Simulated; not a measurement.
# BPO4 (I-4) (96 atoms) under strain

How stiff is BPO4 (I-4) (96 atoms), and how do its levels respond to strain?

Main program and level: unnamed code; Kohn-Sham DFT, LDA, PAW (set soft_2), plane waves.

The database entry behind the starting cell is an old determination (1934), so it need not match the best structure at ambient conditions.

## (1) The structure

The cell holds 96 atoms: 16 B, 16 P and 64 O. Its edges and angles: a = 8.664 Å, b = 8.664 Å, c = 13.280 Å, α = 90.0°, β = 90.0°, γ = 90.0°. It derives from BPO4 (I-4), repeated 2×2×2. BPO4, space group I-4, structure from the Crystallography Open Database, 2 x 2 x 2 conventional cells; every coordinate displaced by a Gaussian of 0.01 Å.

Limits known from the start: Sampling is at Γ alone.

## (2) Single point at the start

A single point comes first, to see the forces before anything moves.

input.yaml

```yaml
crystal:
  lattice:
    - [8.664, 0.0, 0.0]
    - [0.0, 8.664, 0.0]
    - [0.0, 0.0, 13.28]
  atoms:
    - { symbol: B, position: [0.00044, 0.24869, 0.1259] }
    - { symbol: B, position: [0.24973, 4.0e-05, 0.37487] }
    - { symbol: P, position: [0.99927, 0.00095, 0.99928] }
    - { symbol: P, position: [0.24933, 0.2514, 0.24952] }
    - { symbol: O, position: [0.06845, 0.12829, 0.065] }
    - { symbol: O, position: [0.43204, 0.37273, 0.06594] }
    - { symbol: O, position: [0.12778, 0.43074, 0.43506] }
    - { symbol: O, position: [0.37005, 0.06699, 0.43585] }
    - { symbol: O, position: [0.31786, 0.37683, 0.31569] }
    - { symbol: O, position: [0.18293, 0.11948, 0.31425] }
    - { symbol: O, position: [0.38089, 0.17904, 0.18527] }
    - { symbol: O, position: [0.12043, 0.32028, 0.18464] }
    - { symbol: B, position: [0.99998, 0.24782, 0.62506] }
    - { symbol: B, position: [0.25095, 0.00123, 0.87453] }
    - { symbol: P, position: [0.00036, 0.99778, 0.49975] }
    - { symbol: P, position: [0.25084, 0.25135, 0.75064] }
    - { symbol: O, position: [0.06862, 0.13005, 0.56598] }
    - { symbol: O, position: [0.43119, 0.37068, 0.56549] }
    - { symbol: O, position: [0.13132, 0.43252, 0.93449] }
    - { symbol: O, position: [0.37163, 0.07126, 0.93462] }
    - { symbol: O, position: [0.32203, 0.38172, 0.81397] }
    - { symbol: O, position: [0.18177, 0.11926, 0.81622] }
    - { symbol: O, position: [0.38082, 0.1815, 0.68465] }
    - { symbol: O, position: [0.11906, 0.31937, 0.68499] }
    - { symbol: B, position: [0.00096, 0.74784, 0.1252] }
    - { symbol: B, position: [0.25097, 0.49916, 0.37426] }
    - { symbol: P, position: [0.99932, 0.50023, 0.99813] }
    - { symbol: P, position: [0.25044, 0.74807, 0.24849] }
    - { symbol: O, position: [0.06836, 0.62883, 0.06591] }
    - { symbol: O, position: [0.4292, 0.8714, 0.06443] }
    - { symbol: O, position: [0.12981, 0.93031, 0.43457] }
    - { symbol: O, position: [0.36967, 0.56818, 0.43367] }
    - { symbol: O, position: [0.32023, 0.88145, 0.31701] }
    - { symbol: O, position: [0.18401, 0.62033, 0.315] }
    - { symbol: O, position: [0.37968, 0.68231, 0.18449] }
    - { symbol: O, position: [0.12021, 0.8203, 0.18506] }
    - { symbol: B, position: [0.00074, 0.74931, 0.62456] }
    - { symbol: B, position: [0.25073, 0.50014, 0.87637] }
    - { symbol: P, position: [0.99917, 0.50013, 0.50157] }
    - { symbol: P, position: [0.2514, 0.74658, 0.7501] }
    - { symbol: O, position: [0.06806, 0.63133, 0.56661] }
    - { symbol: O, position: [0.42863, 0.87166, 0.56542] }
    - { symbol: O, position: [0.12932, 0.9321, 0.93365] }
    - { symbol: O, position: [0.36853, 0.56836, 0.93449] }
    - { symbol: O, position: [0.31941, 0.87747, 0.81537] }
    - { symbol: O, position: [0.17948, 0.62052, 0.81551] }
    - { symbol: O, position: [0.37985, 0.67991, 0.68478] }
    - { symbol: O, position: [0.11937, 0.81885, 0.68487] }
    - { symbol: B, position: [0.50001, 0.25025, 0.12495] }
    - { symbol: B, position: [0.75066, 0.00194, 0.3752] }
    - { symbol: P, position: [0.49956, 0.99916, 0.00027] }
    - { symbol: P, position: [0.75012, 0.2498, 0.25198] }
    - { symbol: O, position: [0.56901, 0.13018, 0.06652] }
    - { symbol: O, position: [0.93303, 0.372, 0.06621] }
    - { symbol: O, position: [0.63083, 0.43006, 0.4345] }
    - { symbol: O, position: [0.8682, 0.06882, 0.43475] }
    - { symbol: O, position: [0.82096, 0.38178, 0.31501] }
    - { symbol: O, position: [0.68115, 0.11973, 0.31531] }
    - { symbol: O, position: [0.88099, 0.18286, 0.18406] }
    - { symbol: O, position: [0.6183, 0.31842, 0.18368] }
    - { symbol: B, position: [0.49932, 0.25022, 0.62408] }
    - { symbol: B, position: [0.75058, 0.99843, 0.87379] }
    - { symbol: P, position: [0.49886, 0.99976, 0.49904] }
    - { symbol: P, position: [0.75023, 0.25174, 0.74944] }
    - { symbol: O, position: [0.56934, 0.13144, 0.56409] }
    - { symbol: O, position: [0.93457, 0.37079, 0.56597] }
    - { symbol: O, position: [0.6296, 0.43118, 0.93462] }
    - { symbol: O, position: [0.86952, 0.07155, 0.93349] }
    - { symbol: O, position: [0.82054, 0.37959, 0.81557] }
    - { symbol: O, position: [0.68021, 0.12087, 0.81423] }
    - { symbol: O, position: [0.8804, 0.18142, 0.68395] }
    - { symbol: O, position: [0.62042, 0.31984, 0.68333] }
    - { symbol: B, position: [0.50097, 0.75023, 0.12409] }
    - { symbol: B, position: [0.75049, 0.50024, 0.37447] }
    - { symbol: P, position: [0.50034, 0.49916, 0.9989] }
    - { symbol: P, position: [0.74868, 0.74949, 0.24934] }
    - { symbol: O, position: [0.56869, 0.63097, 0.06485] }
    - { symbol: O, position: [0.93286, 0.87121, 0.06552] }
    [... 12 atom lines left out ...]
    - { symbol: O, position: [0.6292, 0.93084, 0.93502] }
    - { symbol: O, position: [0.87209, 0.57042, 0.93346] }
    - { symbol: O, position: [0.81886, 0.88249, 0.8163] }
    - { symbol: O, position: [0.67871, 0.62175, 0.81611] }
    - { symbol: O, position: [0.87987, 0.6805, 0.68527] }
    - { symbol: O, position: [0.61919, 0.81983, 0.68493] }
kpoints:
  mp_grid: { grid: [1, 1, 1] }
hamiltonian:
  xc: lda
scf:
  occupations: { method: fixed }
output:
  forces: true
```

The run is started by

```
$ dft run input.yaml --threads 4 --pin off --max-ram 8192MiB --backend cpu --events-out ev --progress --plain --runs-dir out
```

Numbers of over 12 decimals in the logs are rounded to 6 here.

The program printed:

```text
Engine: dft, x86_64-unknown-linux-gnu
Pseudopotentials: kind: paw
Pseudopotential: B, paw, valence charge 3, recommended cutoff 420 eV (normal), B.paw
Pseudopotential: P, paw, valence charge 5, recommended cutoff 420 eV (normal), P.paw
Pseudopotential: O, paw, valence charge 6, recommended cutoff 420 eV (normal), O.paw
[... 3 lines on functional and potentials left out ...]
Crystal: 96 atoms, lattice volume = 996.862 Å³
Basis set: ecut = 420 eV, 19557 PW (Γ)
Bands: 352, of which v1, the nominal top of the filled ones, is band 256 counted from 1 (255 counted from 0)
Symmetry: 1 space group operations
Space group: P1 (ITA 1), of the structure as read, at distance tolerance 1.0e-4 Å
k-points: 1
[... 10 lines on functional and potentials left out ...]
Initial density: superposition of atomic densities (neutral atoms: chi_scale 0, normalization atom), corrected by the library's trained network
Initial wavefunctions: pseudopotential atomic-orbital guess
Functional: x = slater, c = lda
SCF iter   1: F=—  HF=-49616.046801 eV  |F-HF|=—  |Δ(HF+E_count)|=         —  Δρ=1.31e-2  dr2=1.37e0  ethr=1.77e-3  ⟨swp⟩=6.0  Hψ=1378  notcnv=0  defer=94
preconditioner: auto → Resta (q_TF=auto, 2.442 Å⁻¹)  ε∞=3.2  [insulator: Δε(μ)=7.070 eV  Ē_g=17.911 eV  n_scr=238 (ndim 8)  ℏωp=26.6 eV  f_vac=0.130  ε∞_Penn≈3.2]
SCF iter   2: F=—  HF=-49615.651007 eV  |F-HF|=—  |Δ(HF+E_count)|=   3.96e-1  Δρ=3.46e-3  dr2=5.35e-2  ethr=2.68e-4  ⟨swp⟩=3.0  Hψ=556  notcnv=0  defer=94
SCF iter   3: F=—  HF=-49615.639691 eV  |F-HF|=—  |Δ(HF+E_count)|=   1.13e-2  Δρ=1.69e-3  dr2=1.82e-2  ethr=1.05e-5  ⟨swp⟩=2.0  Hψ=313  notcnv=0  defer=76
automatic band count: iteration 3 solves 334 bands in place of 352: the levels show a gap, and the empty bands left out lie too high to hold charge; the band table lists the bands solved (type scf.n_extra_bands for more)
SCF iter   4: F=—  HF=-49615.634948 eV  |F-HF|=—  |Δ(HF+E_count)|=   4.74e-3  Δρ=2.07e-4  dr2=4.06e-4  ethr=3.56e-6  ⟨swp⟩=3.0  Hψ=398  notcnv=0  defer=76
SCF iter   5: F=—  HF=-49615.635134 eV  |F-HF|=—  |Δ(HF+E_count)|=   1.86e-4  Δρ=1.67e-4  dr2=1.98e-4  ethr=7.92e-8  ⟨swp⟩=3.0  Hψ=563  notcnv=0  defer=76
SCF iter   6: F=—  HF=-49615.635062 eV  |F-HF|=—  |Δ(HF+E_count)|=   7.28e-5  Δρ=2.90e-5  dr2=6.38e-6  ethr=3.86e-8  ⟨swp⟩=3.0  Hψ=492  notcnv=0  defer=76
SCF iter   7: F=—  HF=-49615.634968 eV  |F-HF|=—  |Δ(HF+E_count)|=   9.35e-5  Δρ=7.31e-6  dr2=4.73e-7  ethr=1.25e-9  ⟨swp⟩=3.0  Hψ=527  notcnv=0  defer=76
SCF iter   8: F=-49615.634968 eV  HF=-49615.634968 eV  |F-HF|=4.19e-8  |Δ(HF+E_count)|=   3.01e-7  Δρ=3.50e-6  dr2=8.22e-8  ethr=1.95e-11  ⟨swp⟩=6.0  Hψ=1129  notcnv=0
SCF 1 converged in 8 iterations: F = -49615.634968 eV  dr2 = 8.22e-8
  greatest PAW one-centre occupation: 0.862 electrons in one spin orbital (limit 2), on the O atom at site 91 (counted from 0), in its partial waves of l = 0
SCF converged after 8 iterations
Free energy (F): -49615.634968 eV
Harris-Foulkes:  -49615.634968 eV  (|F-HF|=4.19e-8)
Internal energy: -49615.634968 eV  (E = F + TS)
E sigma→0 (E₀):  -49615.634968 eV
Fermi energy:    2.784440 eV
--- Per-component energies (eV) ---
  E_band       = -2366.140713
  E_kinetic    = 13402.324283
  E_local      = -31832.591583  (includes V_loc(G=0)·N_el)
  E_nonlocal   = 3910.815063
  E_hartree    = 11174.135767
  E_xc         = -6149.897868
  E_vxc        = -7577.425232  (∫ρ·V_xc dr)
  E_paw        = -19285.925609  (= ΣΔE_a)
  E_vpaw       = -2617.700035  (= ΣTr[D̂ρ^β])
  E_aug_tail   = 0.166406  (compensation charges beyond the density's cutoff)
  E_ewald      = -20843.475373
  E_core_change = 8.813948  (= ΣΔE_core)
  E_smearing   = -0.000000  (= −TS)
  E_closure    = 0.000000  (closes the sum)
  Σ components = -49615.634968   (vs F -49615.634968, Δ=0.00e0)
--- Forces (eV/Å), atoms counted from 1 ---
  atom   1  B      0.17748625     0.42759357    -0.57332587
  atom   2  B      0.15400672    -0.02733060    -0.14983474
  atom   3  P     -0.03027051    -0.38451385    -0.27864295
  atom   4  P      0.46873691    -1.39246405    -0.29760471
  atom   5  O      0.13720997    -0.00922539    -0.45387504
  atom   6  O     -0.26751580     0.34492267    -0.79465697
  atom   7  O     -0.27905469     0.34267901     0.60145468
  atom   8  O     -0.04857709     0.60300031     0.28319326
  atom   9  O      0.28199103     0.10310896    -0.40870697
  atom  10  O     -0.33623386     0.90051877    -0.76450184
  atom  11  O     -1.15807575     0.49087776     0.83407065
  atom  12  O      0.64134655    -0.04469222     0.71748156
  atom  13  B      0.20886949     0.42786480     0.09641827
  atom  14  B      0.15864116    -0.55017760     0.25194112
[...]
atom  95  O     -0.56197687     0.08475732     0.69740364
  atom  96  O      1.03452055    -0.08336940     0.98500935
  max |Σ_I F_I| component: 2.25e-5 eV/Å
```

Wall time 4.2 s (4 threads of Intel Xeon Platinum 8488C (Sapphire Rapids), shared host); peak memory 1.1 GiB; 15 s of CPU time.

The r.m.s. force at the start is 0.77 eV/Å.

## (3) Cell and atoms relaxed

Cell and atoms are freed together, to release stress as well as forces.

input.yaml

```yaml
crystal:
  lattice:
    - [8.664, 0.0, 0.0]
    - [0.0, 8.664, 0.0]
    - [0.0, 0.0, 13.28]
  atoms:
    [... the 96 atom lines of step 2 ...]
kpoints:
  mp_grid: { grid: [1, 1, 1] }
hamiltonian:
  xc: lda
scf:
  occupations: { method: fixed }
output:
  forces: true
relax:
  f_tol: 0.05
  max_steps: 150
  cell: {}
```

The program printed:

```text
[...]
Crystal: 96 atoms, lattice volume = 996.862 Å³
Basis set: ecut = 420 eV, 19557 PW (Γ)
Bands: 352, of which v1, the nominal top of the filled ones, is band 256 counted from 1 (255 counted from 0)
Symmetry: 1 space group operations
[...]
k-points: 1
[...]
SCF iter   1: F=—  HF=-49616.046801 eV  |F-HF|=—  |Δ(HF+E_count)|=         —  Δρ=1.31e-2  dr2=1.37e0  ethr=1.77e-3  ⟨swp⟩=6.0  Hψ=1378  notcnv=0  defer=94
[...]
SCF iter   8: F=-49615.634968 eV  HF=-49615.634968 eV  |F-HF|=4.19e-8  |Δ(HF+E_count)|=   3.01e-7  Δρ=3.50e-6  dr2=8.22e-8  ethr=1.95e-11  ⟨swp⟩=6.0  Hψ=1129  notcnv=0
SCF 1 converged in 8 iterations: F = -49615.634968 eV  dr2 = 8.22e-8
[...]
relax step   1: F+E_penalty+E_count = -49615.63496839 eV  Δ(F+E_penalty+E_count) = +0.000e0 eV  max|allowed force component| = 2.126e0 eV/Å  Δτ_max = 0.0000 Å  P = -1.058 GPa  Ω = 996.862 Å³  (8 SCF iters, dr2 threshold 1.00e-7 eV, accepted)
[...]
relax step   2: F+E_penalty+E_count = -49616.50401341 eV  Δ(F+E_penalty+E_count) = -8.690e-1 eV  max|allowed force component| = 1.354e0 eV/Å  Δτ_max = 0.0267 Å  P = -1.100 GPa  Ω = 996.907 Å³  energy of the carried Pulay correction = -2.925e-4 eV  (6 SCF iters, dr2 threshold 9.60e-6 eV, accepted)
[...]
relax step   3: F+E_penalty+E_count = -49617.01807039 eV  Δ(F+E_penalty+E_count) = -5.141e-1 eV  max|allowed force component| = 3.272e-2 eV/Å  Δτ_max = 0.0359 Å  P = -0.145 GPa  Ω = 992.045 Å³  energy of the carried Pulay correction = +3.110e-2 eV  (7 SCF iters, dr2 threshold 9.60e-6 eV, accepted)
[...]
relax step   4: F+E_penalty+E_count = -49617.03792996 eV  Δ(F+E_penalty+E_count) = -1.986e-2 eV  max|allowed force component| = 5.724e-3 eV/Å  Δτ_max = 0.0101 Å  P = -0.029 GPa  Ω = 989.625 Å³  energy of the carried Pulay correction = +4.678e-2 eV  (6 SCF iters, dr2 threshold 2.73e-7 eV, accepted)
relax step   5: F+E_penalty+E_count = -49616.99208870 eV  Δ(F+E_penalty+E_count) = +4.584e-2 eV  max|allowed force component| = 5.369e-3 eV/Å  Δτ_max = 0.0000 Å  P = -0.104 GPa  Ω = 989.625 Å³  stress off target by 1.25e-1 GPa  SCF on the basis re-selected at this cell (its energy is not comparable with the rows above)  (5 SCF iters)
[...]
relax step   6: F+E_penalty+E_count = -49617.01024869 eV  Δ(F+E_penalty+E_count) = -1.816e-2 eV  max|allowed force component| = 3.227e-3 eV/Å  Δτ_max = 0.0042 Å  P = +0.030 GPa  Ω = 986.888 Å³  energy of the carried Pulay correction = +1.749e-2 eV  (7 SCF iters, dr2 threshold 3.92e-8 eV, accepted)
[...]
relax step   7: F+E_penalty+E_count = -49617.00602092 eV  Δ(F+E_penalty+E_count) = +4.228e-3 eV  max|allowed force component| = 3.634e-4 eV/Å  Δτ_max = 0.0011 Å  P = -0.001 GPa  Ω = 987.589 Å³  energy of the carried Pulay correction = +1.306e-2 eV  (6 SCF iters, dr2 threshold 7.23e-9 eV, accepted)
[...]
relax step   8: F+E_penalty+E_count = -49616.97872522 eV  Δ(F+E_penalty+E_count) = +2.730e-2 eV  max|allowed force component| = 5.171e-4 eV/Å  Δτ_max = 0.0000 Å  P = -0.016 GPa  Ω = 987.589 Å³  stress off target by 2.14e-2 GPa  SCF on the basis re-selected at this cell (its energy is not comparable with the rows above)  (4 SCF iters)
[...]
SCF converged after 4 iterations
Free energy (F): -49616.978725 eV
[...]
Internal energy: -49616.978725 eV  (E = F + TS)
E sigma→0 (E₀):  -49616.978725 eV
Fermi energy:    2.782108 eV
[...]
Σ components = -49616.978725   (vs F -49616.978725, Δ=0.00e0)
--- Forces (eV/Å), atoms counted from 1 ---
  atom   1  B     -0.00004520    -0.00005989     0.00008900
  atom   2  B     -0.00000336    -0.00032084     0.00002775
  atom   3  P     -0.00020959     0.00021954    -0.00002695
  atom   4  P      0.00036160    -0.00007455    -0.00004541
[...]
atom  96  O     -0.00032219    -0.00021566    -0.00004678
  max |Σ_I F_I| component: 4.44e-6 eV/Å
--- Stress (GPa, compression-positive) ---
       -0.021021       0.000341      -0.000565
        0.000340      -0.021016       0.001089
       -0.000565       0.001089      -0.006123
  P = ⅓ Tr σ = -0.0161 GPa (-0.161 kbar)
--- Relaxed structure (6 steps of the walk, 6 accepted, 2 SCFs on fresh bases) ---
  F+E_penalty+E_count = -49616.97872522 eV   max|allowed force component| = 5.171e-4 eV/Å   (the final SCF, on the basis selected at the relaxed cell)
  cell:  # Å, volume = 987.5892 Å³
    - [8.636382, -2.5064321065259024e-5, 3.44914235961668e-5]
    - [-2.5064321065259024e-5, 8.636385, -8.139314946355187e-5]
    - [5.28677406921855e-5, -0.000124758, 13.240747]
  atoms:
    - { symbol: B, position: [0.000201111, 0.250172, 0.124945] }
    - { symbol: B, position: [0.250190, 0.00016562, 0.374946] }
    - { symbol: P, position: [1.000199, 0.000167308, 0.999945] }
    - { symbol: P, position: [0.250200, 0.250165, 0.249945] }
[...]
- { symbol: O, position: [0.620360, 0.820577, 0.686415] }
```

Wall time 32 s (4 threads); peak memory 1.1 GiB; 1.9 min of CPU time.

The relaxation converged after 6 steps, with a largest force component of 5.2e-4 eV/Å.

## (4) Single point at the relaxed geometry

The electronic structure is read at the final geometry, in a run of its own.

input.yaml

```yaml
crystal:
  lattice:
    - [8.63638, -3.0e-05, 3.0e-05]
    - [-3.0e-05, 8.63639, -8.0e-05]
    - [5.0e-05, -0.00012, 13.24075]
  atoms:
    - { symbol: B, position: [0.0002, 0.25017, 0.12495] }
    - { symbol: B, position: [0.25019, 0.00017, 0.37495] }
    - { symbol: P, position: [0.0002, 0.00017, 0.99994] }
    - { symbol: P, position: [0.2502, 0.25016, 0.24994] }
    - { symbol: O, position: [0.07061, 0.13001, 0.06347] }
    - { symbol: O, position: [0.42979, 0.37034, 0.06349] }
    [... 84 atom lines left out ...]
    - { symbol: O, position: [0.63004, 0.92975, 0.93641] }
    - { symbol: O, position: [0.87037, 0.57058, 0.93641] }
    - { symbol: O, position: [0.82062, 0.87999, 0.81348] }
    - { symbol: O, position: [0.67978, 0.62032, 0.81348] }
    - { symbol: O, position: [0.88004, 0.67975, 0.68641] }
    - { symbol: O, position: [0.62036, 0.82058, 0.68641] }
kpoints:
  mp_grid: { grid: [1, 1, 1] }
hamiltonian:
  xc: lda
scf:
  occupations: { method: fixed }
output:
  forces: true
  stress: true
  populations: intrinsic
  dos:
    method: { smearing: { sigma: 0.08 } }
    de: 0.1
    projected: { site_lists: { B: [B], O: [O], P: [P] } }
  eigenvalues: true
  write_density: true
  write_potential: true
  volumetric_format: npy
```

The program printed:

```text
Warning: at least one further symmetry operation maps every atom of the structure, as the run holds it, onto an atom to within 1.41e-5 (fractional), and is not used: to satisfy it, and what else the atoms miss by up to 2.00e-5, twice crystal.symmetry.tolerance (1.0e-5), an atom would have to move by the tolerance or more, and atoms are only ever moved by less. [...]
[...]
Crystal: 96 atoms, lattice volume = 987.590 Å³
Basis set: ecut = 420 eV, 19341 PW (Γ)
Bands: 352, of which v1, the nominal top of the filled ones, is band 256 counted from 1 (255 counted from 0)
Symmetry: 1 space group operations
[...]
k-points: 1
[...]
SCF iter   1: F=—  HF=-49617.392230 eV  |F-HF|=—  |Δ(HF+E_count)|=         —  Δρ=1.31e-2  dr2=1.37e0  ethr=1.77e-3  ⟨swp⟩=6.0  Hψ=1413  notcnv=0  defer=92
[...]
SCF iter   8: F=-49616.978718 eV  HF=-49616.978718 eV  |F-HF|=5.41e-9  |Δ(HF+E_count)|=   2.91e-7  Δρ=1.92e-6  dr2=2.83e-8  ethr=1.95e-11  ⟨swp⟩=29.0  Hψ=4026  notcnv=0
SCF 1 converged in 8 iterations: F = -49616.978718 eV  dr2 = 2.83e-8
[...]
SCF converged after 8 iterations
Free energy (F): -49616.978718 eV
[...]
Internal energy: -49616.978718 eV  (E = F + TS)
E sigma→0 (E₀):  -49616.978718 eV
Fermi energy:    2.782143 eV
[...]
--- Forces (eV/Å), atoms counted from 1 ---
  atom   1  B     -0.00003060    -0.00015512    -0.00199844
  atom   2  B     -0.00015190    -0.00072742    -0.00162084
  atom   3  P     -0.00154640    -0.00375779     0.00307096
  atom   4  P      0.00046780     0.00064422     0.00395910
  atom   5  O      0.00030815     0.00292945     0.00235010
  atom   6  O     -0.00086390    -0.00074755     0.00019518
  atom   7  O      0.00036467    -0.00017564    -0.00025270
  atom   8  O      0.00074427     0.00023235     0.00043524
  atom   9  O     -0.00049189     0.00029148     0.00083219
  atom  10  O      0.00069160    -0.00032798     0.00089547
  atom  11  O      0.00126756    -0.00054778    -0.00113918
  atom  12  O     -0.00267278     0.00014817    -0.00198328
  atom  13  B     -0.00036433     0.00061202    -0.00097069
  atom  14  B      0.00118574    -0.00046861    -0.00098052
[...]
atom  95  O     -0.00054556    -0.00025214     0.00024978
  atom  96  O      0.00268320    -0.00095578     0.00252637
  max |Σ_I F_I| component: 2.44e-5 eV/Å
--- Stress (GPa, compression-positive) ---
       -0.021429       0.002923      -0.000345
        0.002922      -0.021616       0.002983
       -0.000345       0.002983      -0.006610
  P = ⅓ Tr σ = -0.0166 GPa (-0.166 kbar)
--- Band table (eV) ---
[...]
--- intrinsic populations: 96 sites ---
  site symbol       q [e]
     0      B      2.4428
     1      B      2.4428
     2      P      2.7897
[...]
95      O      6.6918
  spilling = 0.000000 (of n_electrons = 512.000000)
```

Wall time 8.9 s (4 threads); peak memory 1.2 GiB.

The program notes that the atoms just miss a symmetry operation.

Read from the output:

| Quantity | Value |
| --- | --- |
| free energy | -49616.9787 eV |
| free energy per atom | -516.8435 eV/atom |
| SCF cycles | 8 |
| pressure | -0.01655 GPa |
| r.m.s. force component | 0.00141 eV/Å |
| longest force | 0.0072 eV/Å |
| Fermi energy | 2.782 eV |
| gap (highest filled to lowest empty level) | 7.442 eV |

[end of part 1 of 3]

[Logs are printed without paths, hosts, clocks, repeated set-up lines and the standing remarks that a program may print on its own settings, such as how far it seeks lower states.]

[Hosts, paths, dates, database ids (printed as entryN), source tags and the programs' standing remarks are cut or masked in the printed files.]
